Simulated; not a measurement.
# ZnO (P6_3mc): Ge_O, q = 0, part 2 of 2

How does the lattice of ZnO (P6_3mc) respond to Ge_O at charge 0, and which states lie at the filling edge? The model is a cell of 72 host atoms with 1 O taken out and 1 Ge put in.

Plane-wave PAW DFT, r2SCAN and PBEsol; relaxation and single points of a defect supercell.

So far: The starting structure; Geometry, r2SCAN.

**3. Levels and charges at this geometry**

Level of this step: plane-wave PAW DFT, r2SCAN; single point of a neutral defect supercell on the structure relaxed with r2SCAN; PAW set soft_1.

Defect states can disperse in a cell of this size, so the energy is taken again at a 2×2×2 shifted mesh, on the relaxed structure. This run also reports how far each state near the gap is spread.

The sampling is now a 2×2×2 shifted mesh.

q0.point/input.yaml reads:

```yaml
crystal:
  checkpoint: "../q0.relax_smeared.run"
  host: checkpoint
basis:
  ecutwfc: 500
  xc_grid: 2
hamiltonian:
  xc: r2scan
  pseudopotentials: { kind: paw, paw: { folder: soft_1 } }
kpoints:
  mp_grid: { grid: [2, 2, 2], shift: [0.5, 0.5, 0.5] }
scf:
  occupations: { method: fermi_dirac, width: 0.01 }
  max_iter: 100
output:
  forces: true
  eigenvalues: true
  charged_corrections:
    epsilon: [5.3, 5.3, 5.34]
    static_epsilon: [10.07, 10.07, 10.93]
    defect_position: [0.555556, 0.444444, 0.439946]
  eigenstates: { localisation: true }
  populations: true
  band_densities: [{ bands: [v1, v1] }, { bands: [c1, c1] }]
  write_density: true
  write_potential: true
  volumetric_format: npy
checkpoint:
  read: "../q0.relax_smeared.run"
  write: "../q0.point.run"
  compress: false
  write_wavefunctions: false
  write_every: 100000
```

Started as:

```
$ dft run input.yaml --threads 4 --pin off --max-ram 15073MiB --backend cpu --events-out ev --progress --plain --runs-dir out
```

Numbers of over 12 decimals in the logs are rounded to 6 here.

The log of the run:

```text
[...]
crystal.checkpoint: the structure is that of <dir>, a `relax` run, at its step 9: its result, under r2scan at a charge of 0 e; 72 atoms read, 0 with a starting moment; crystal.structure_sha256 for this input is
[...]
Crystal: 72 atoms, lattice volume = 850.248 Å³
Basis set: ecut = 500 eV, 21561 PW (Γ), exchange–correlation on 144×144×160 points (8 copies of the dense FFT grid, shifted against one another)
Bands: 400, of which v1, the nominal top of the filled ones, is band 328 counted from 1 (327 counted from 0)
Symmetry: 1 space group operations
[...]
k-points: 4 of 8 (time reversal used)
[...]
SCF iter  14: F=-143946.633013 eV  HF=-143946.633013 eV  |F-HF|=3.45e-8  |Δ(HF+E_count)|=   7.80e-9  Δρ=1.71e-6  dr2=4.62e-8  dr2_τ=6.34e-10  ethr=1.52e-11  ⟨swp⟩=8.0  Hψ=9220  notcnv=0
SCF 1 converged in 14 iterations: F = -143946.633013 eV  dr2 = 4.62e-8
[...]
SCF converged after 14 iterations
Free energy (F): -143946.633013 eV
[...]
Internal energy: -143946.627032 eV  (E = F + TS)
E sigma→0 (E₀):  -143946.630022 eV
Entropy (-TS):   -0.005981 eV (-0.083 meV/atom)
Fermi energy:    8.581115 eV
[...]
--- Forces (eV/Å), atoms counted from 1 ---
  atom   1  Zn    -0.01822025     0.00089342    -0.02583630
  atom   2  Zn     0.01218524    -0.00418027    -0.00092378
  [... 24 atoms left out ...]
  atom  27  O      0.00510876    -0.02442117    -0.02352584
  [... 2 atoms left out ...]
  atom  30  Zn     0.06273783    -0.02143024     0.02686197
  [... 2 atoms left out ...]
  atom  33  Zn    -0.04373871     0.01501638    -0.03529726
  [... 1 atom left out ...]
  atom  35  Ge     0.01786081    -0.01079792     0.02869131
  atom  36  O      0.01478165    -0.00937782    -0.04739804
  atom  37  Zn     0.00775109    -0.00191640     0.00998288
  atom  38  Zn    -0.00049768     0.01331020    -0.02732756
  [... 4 atoms left out ...]
  atom  43  O     -0.00278230     0.02573740    -0.00023339
  [... 15 atoms left out ...]
  atom  59  O      0.00963540     0.01121538    -0.01975154
  [... 2 atoms left out ...]
  atom  62  Zn     0.02841310    -0.04728675     0.02753938
  [... 10 atoms left out ...]
  max |Σ_I F_I| component: 1.63e-2 eV/Å
--- Band table (eV) ---
[...]
[... further k-points left out ...]
--- Löwdin populations: 72 sites ---
  site symbol       q [e]
     0     Zn     10.5132
     1     Zn     10.5166
  [... 24 atoms left out ...]
    26      O      7.2860
  [... 2 atoms left out ...]
    29     Zn     10.5658
  [... 2 atoms left out ...]
    32     Zn     10.5563
  [... 1 atom left out ...]
    34     Ge     15.3320
    35      O      7.2782
    36     Zn     10.5211
    37     Zn     10.5586
  [... 4 atoms left out ...]
    42      O      7.2877
  [... 15 atoms left out ...]
    58      O      7.2866
  [... 2 atoms left out ...]
    61     Zn     10.5664
  [... 10 atoms left out ...]
  spilling = 0.009108 (of n_electrons = 656.000000)
--- Band densities, each state counted as filled ---
  window                                       electrons  max residual (eV)  cut levels
  bands: [v1, v1]                               2.000000             1.8e-9           0
  bands: [c1, c1]                               2.000000             9.5e-5           0
```

Wall time 3.8 min (4 threads of Arm Neoverse V2, shared host); peak memory 7.5 GiB; 15 min of CPU time.

Under r2SCAN at a 2×2×2 shifted mesh the largest force component on this structure is 0.06 eV/Å.

From eigenstates.tsv, first k-point; energies on the run's zero. The participation number counts the atoms that a state is spread over, of 72; bands count from 0.

| spin | band | energy (eV) | occupation | participation | largest share on | share |
| --- | --- | --- | --- | --- | --- | --- |
| both | 322 | 6.698 | 2.00 | 56.9 | O47 | 0.03 |
| both | 323 | 6.705 | 2.00 | 52.0 | O63 | 0.04 |
| both | 324 | 6.838 | 2.00 | 53.9 | O20 | 0.04 |
| both | 325 | 6.899 | 2.00 | 52.8 | O55 | 0.03 |
| both | 326 | 8.222 | 2.00 | 7.3 | Ge35 | 0.32 |
| both | 327 | 8.307 | 2.00 | 7.8 | Ge35 | 0.31 |
| both | 328 | 8.744 | 0.00 | 6.3 | Ge35 | 0.37 |
| both | 329 | 9.954 | 0.00 | 68.4 | Ge35 | 0.03 |
| both | 330 | 10.761 | 0.00 | 59.4 | Ge35 | 0.03 |
| both | 331 | 10.857 | 0.00 | 55.5 | O39 | 0.03 |
| both | 332 | 11.078 | 0.00 | 67.6 | O19 | 0.02 |

Löwdin populations of the atoms near the centre, and their excess over far atoms of the same element, which can also hold differences between inequivalent host sites (the log counts sites from 0):

| atom | distance from the centre (Å) | electrons | excess |
| --- | --- | --- | --- |
| Ge35 | 0.18 | 15.332 | - |
| Zn30 | 2.24 | 10.566 | 0.048 |
| Zn62 | 2.26 | 10.566 | 0.049 |
| Zn38 | 2.28 | 10.559 | 0.041 |
| Zn33 | 2.48 | 10.556 | 0.039 |
| Zn37 | 3.16 | 10.521 | 0.003 |
| O27 | 3.21 | 7.286 | -0.032 |
| O59 | 3.21 | 7.287 | -0.031 |

Electrostatic potential energy in the ac plane at fractional y = 0.444, through the centre, with atoms of Zn and O and Ge within 0.45 Å of it. With pseudopotentials it is smooth inside the atoms' cores, unlike the true potential.

Ten even steps from '_' (-52 eV) to '@' (12 eV), each cell a mean:
```
@@%%%%@@##--::++%%@@%%%%@@%%==--++@@@@%%%%@@%%==--++%%
@@@@@@@@##--::++@@@@@@@@@@##--::==%%@@@@@@@@##--::==%%
@@@@@@@@@@##**%%@@@@@@@@@@@@**++##@@@@@@@@@@@@**++##@@
@@@@@@@@%%####%%@@@@@@@@@@@@%%%%@@@@@@@@@@@@@@%%%%%%@@
@@@@@@%%++....==%%@@@@@@@@##==--++%%@@@@@@@@##--::==##
@@@@@@##::____::**@@@@@@%%==____..**@@@@@@%%==____..++
@@@@@@%%==....==%%@@@@@@%%==____..**@@@@@@@@++..__::**
@@@@@@@@%%****%%@@@@@@@@@@##++==**%%@@@@@@@@%%**++**%%
@@@@@@@@@@@@@@@@@@@@@@@@@@@@@@%%@@@@@@@@@@@@@@@@@@@@@@
@@@@@@@@@@@@@@@@@@@@@@@@@@@@@@@@@@@@@@@@@@@@@@@@@@@@@@
@@@@@@@@@@@@@@@@@@@@@@@@@@@@@@@@@@@@@@@@@@@@@@@@@@@@@@
@@%%%%@@@@%%##@@@@@@@@@@@@%%%%##%%@@@@@@@@@@@@%%%%@@@@
@@%%%%@@##----++@@@@@@@@%%********##@@@@@@@@##----++@@
@@@@@@@@##--::==@@@@@@@@%%**********%%@@@@@@**--::==@@
@@@@@@@@@@****%%@@@@@@@@%%********##@@@@@@@@@@****%%@@
@@@@@@@@@@%%%%%%@@@@@@@@@@%%##**##@@@@@@@@@@@@%%%%%%@@
@@@@@@@@##--::==##@@@@@@@@@@%%%%%%@@@@@@@@@@**--::==%%
@@@@@@%%==______++@@@@@@@@%%++--==##@@@@@@%%--____..**
@@@@@@@@++..__..**@@@@@@@@**..____==%%@@@@%%==..__::##
@@@@@@@@%%**++**%%@@@@@@@@**::____==%%@@@@@@%%**++##@@
@@@@@@@@@@@@@@@@@@@@@@@@@@%%**==++##@@@@@@@@@@@@@@@@@@
@@@@@@@@@@@@@@@@@@@@@@@@@@@@@@@@@@@@@@@@@@@@@@@@@@@@@@
@@@@@@@@@@@@@@@@@@@@@@@@@@@@@@@@@@@@@@@@@@@@@@@@@@@@@@
@@%%%%@@@@%%##@@@@@@%%%%@@@@@@%%@@@@@@%%%%@@@@@@%%@@@@
```
Columns run along a (9.7 Å; values clipped at the 3rd and 97th percentile), rows up along c (10.4 Å). Atoms in or near the plane, at fractional coordinates: Zn at (0.23, 0.25), O at (0.22, 0.44), Zn at (0.21, 0.76), O at (0.22, 0.95), Zn at (0.57, 0.20), Ge at (0.56, 0.42), Zn at (0.56, 0.74), O at (0.56, 0.94), Zn at (0.89, 0.25), O at (0.89, 0.44), Zn at (0.89, 0.75), O at (0.89, 0.94).

Valence density in the ac plane at fractional y = 0.444, through the centre, with atoms of Zn and O and Ge within 0.45 Å of it. It is the smooth field of the valence electrons, not physical close to the nuclei.

Ten steps, logarithmic in the rise over the least value, from '0' (0 e/Å³) to '9' (34 e/Å³), each cell a mean:
```
111135642111135542111125542
100135642000135652100135653
000023421000024431000023431
000012210000011210000011210
000135631000013421000014531
000149952100137962000138972
111136641111137852111126862
111112210010013321011012321
000000000000000000000000000
000000000000000000000000000
000000000000000000000000000
111112321011111110000012321
111135642100125641000135642
000136652000148962100136642
000023431000136752000023431
000011210000012221000011210
000014541000001111000024531
000137973100012431000148962
111126862111126973100137851
111112221111125873111112211
000000000011012321000000000
000000000000000000000000000
000000000000000000000000000
111113321111012221000012221
```
Columns run along a (9.7 Å), rows up along c (10.4 Å). Atoms in or near the plane, at fractional coordinates: Zn at (0.23, 0.25), O at (0.22, 0.44), Zn at (0.21, 0.76), O at (0.22, 0.95), Zn at (0.57, 0.20), Ge at (0.56, 0.42), Zn at (0.56, 0.74), O at (0.56, 0.94), Zn at (0.89, 0.25), O at (0.89, 0.44), Zn at (0.89, 0.75), O at (0.89, 0.94).

**4. Single point, PBEsol**

PBEsol on the same structure is run to see how far the result rests on the functional, though not on the errors that semilocal functionals share; the sampling changes too, to one point at (¼, ¼, ¼), so differences hold both changes.

The sampling is now one point at (¼, ¼, ¼).

q0.pbesol/input.yaml reads:

```yaml
crystal:
  checkpoint: "../q0.relax_smeared.run"
  host: checkpoint
basis:
  ecutwfc: 420
  xc_grid: 2
hamiltonian:
  xc: pbesol
  pseudopotentials: { kind: paw, paw: { folder: soft_1 }, xc_functional: pbe }
kpoints:
  mp_grid: { grid: [1, 1, 1], shift: [0.25, 0.25, 0.25] }
scf:
  occupations: { method: fermi_dirac, width: 0.01 }
  max_iter: 100
output:
  forces: true
  eigenvalues: true
  charged_corrections:
    epsilon: [5.3, 5.3, 5.34]
    static_epsilon: [10.07, 10.07, 10.93]
    defect_position: [0.555556, 0.444444, 0.439946]
checkpoint:
  write: "../q0.pbesol.run"
  compress: false
  write_wavefunctions: false
  write_every: 100000
```

The log of the run:

```text
[...]
Crystal: 72 atoms, lattice volume = 850.248 Å³
Basis set: ecut = 420 eV, 16571 PW (Γ), exchange–correlation on 144×144×144 points (8 copies of the dense FFT grid, shifted against one another)
Bands: 400, of which v1, the nominal top of the filled ones, is band 328 counted from 1 (327 counted from 0)
Symmetry: 1 space group operations
[...]
k-points: 1
[...]
SCF iter   1: F=—  HF=-142027.086927 eV  |F-HF|=—  |Δ(HF+E_count)|=         —  Δρ=1.10e-1  dr2=9.68e1  ethr=3.10e-3  ⟨swp⟩=6.0  Hψ=1712  notcnv=0  defer=11
[...]
SCF iter   6: F=—  HF=-142005.459114 eV  |F-HF|=—  |Δ(HF+E_count)|=   5.17e-3  Δρ=1.58e-3  dr2=1.36e-2  ethr=8.83e-6  ⟨swp⟩=3.0  Hψ=677  notcnv=0  defer=45
[...]
Entropy (-TS):   -0.000002 eV (-0.000 meV/atom)
Fermi energy:    8.534778 eV
[...]
--- Forces (eV/Å), atoms counted from 1 ---
  atom   1  Zn    -0.00043724     0.00127048    -0.00215660
  atom   2  Zn    -0.00298437    -0.00213679    -0.00342190
  [... 24 atoms left out ...]
  atom  27  O     -0.00819224     0.03632085    -0.02408028
  [... 2 atoms left out ...]
  atom  30  Zn     0.00892009    -0.04066172     0.06087526
  [... 2 atoms left out ...]
  atom  33  Zn     0.00989556     0.01109022    -0.04657525
  [... 1 atom left out ...]
  atom  35  Ge    -0.03479762     0.01819835    -0.04275577
  atom  36  O      0.01338241    -0.00866081     0.03776596
  atom  37  Zn     0.00097150     0.00224657    -0.01363905
  atom  38  Zn    -0.00301816    -0.01209919     0.00583550
  [... 4 atoms left out ...]
  atom  43  O      0.03935259     0.00014416    -0.02853640
  [... 15 atoms left out ...]
  atom  59  O     -0.02556513    -0.01232932    -0.02570683
  [... 2 atoms left out ...]
  atom  62  Zn     0.04788928     0.00008746     0.03596080
  [... 10 atoms left out ...]
  max |Σ_I F_I| component: 5.89e-5 eV/Å
--- Band table (eV) ---
[...]
[key lines of the parts left out:]
SCF converged after 14 iterations
Free energy (F): -142005.455473 eV
```

Wall time 35 s (4 threads); peak memory 2 GiB; 2.3 min of CPU time.

Under PBEsol at one point at (¼, ¼, ¼) the largest force component on this structure is 0.06 eV/Å. Filled and empty levels lie 0.25 eV apart, against 0.42 eV under r2SCAN at the same k-points.

From the caveats of place-levels on the r2SCAN run of this state at a 2×2×2 shifted mesh, each cut to its opening words:

- charge 0: its displacements don't fall off away from the defect: farther atoms stand 0.058 Å off the host's places

**5. Summary of results**

```json
{"charge": "0", "total moment": "none, the run has no spin polarisation", "energy over the lowest state of this charge, uncorrected": "0.38 eV", "energy gained in the first finished relaxation of this state as set up": "5.49 eV, from the randomly displaced start", "largest displacement from the ideal sites (r2SCAN)": "0.53 Å", "neighbours of Ge35 (r2SCAN)": "Zn 2.30, Zn 2.31, Zn 2.32, Zn 2.36, O 3.07, O 3.22, O 3.22, O 3.24, O 3.25 Å", "move of Ge35 off its site": "0.18 Å", "states at the filling edge": "filled in part"}
```

What this shows: At charge 0 the cell relaxes by 5.49 eV from its start (a figure that depends in part on that start) in its first finished relaxation; after the last one (r2SCAN) atoms stand up to 0.53 Å from the ideal sites. place-levels (r2SCAN) holds charge 0 at 2 μB (lowest) and 0 μB (0.38 eV over the lowest), and puts (0/−1) at 1.35 eV (with band filling) (no change of the lowest state) above the valence top, with a gap of 1.23 eV. Another run of this charge, with another spin or start, lies 0.38 eV lower under r2SCAN at a 2×2×2 shifted mesh, so this is not the ground state. The energy fell by 5.487 eV from the randomly displaced start; against the sites as typed, Zn33 ends farthest off, by 0.53 Å, once the mean shift is taken out. Under r2SCAN at a 2×2×2 shifted mesh, some levels at the filling edge are filled in part, under a smearing of 0.01 eV. Fixed occupations did not converge here, and a width of 0.01 eV did. Keep in mind: r2SCAN makes the gap too small and tends to spread out bound carriers.

[Logs are printed without paths, hosts, clocks, repeated set-up lines and the standing remarks that a program may print on its own settings, such as how far it seeks lower states.]

[Hosts, paths, dates, database ids (printed as entryN), source tags and the programs' standing remarks are cut or masked in the printed files.]

[A defect's name tells the site on which it was built; relaxed atoms can leave that site.]

[For some hosts the program warned that the k-mesh of the response run may be too coarse for force constants and the static dielectric constant; such warnings are not shown here.]
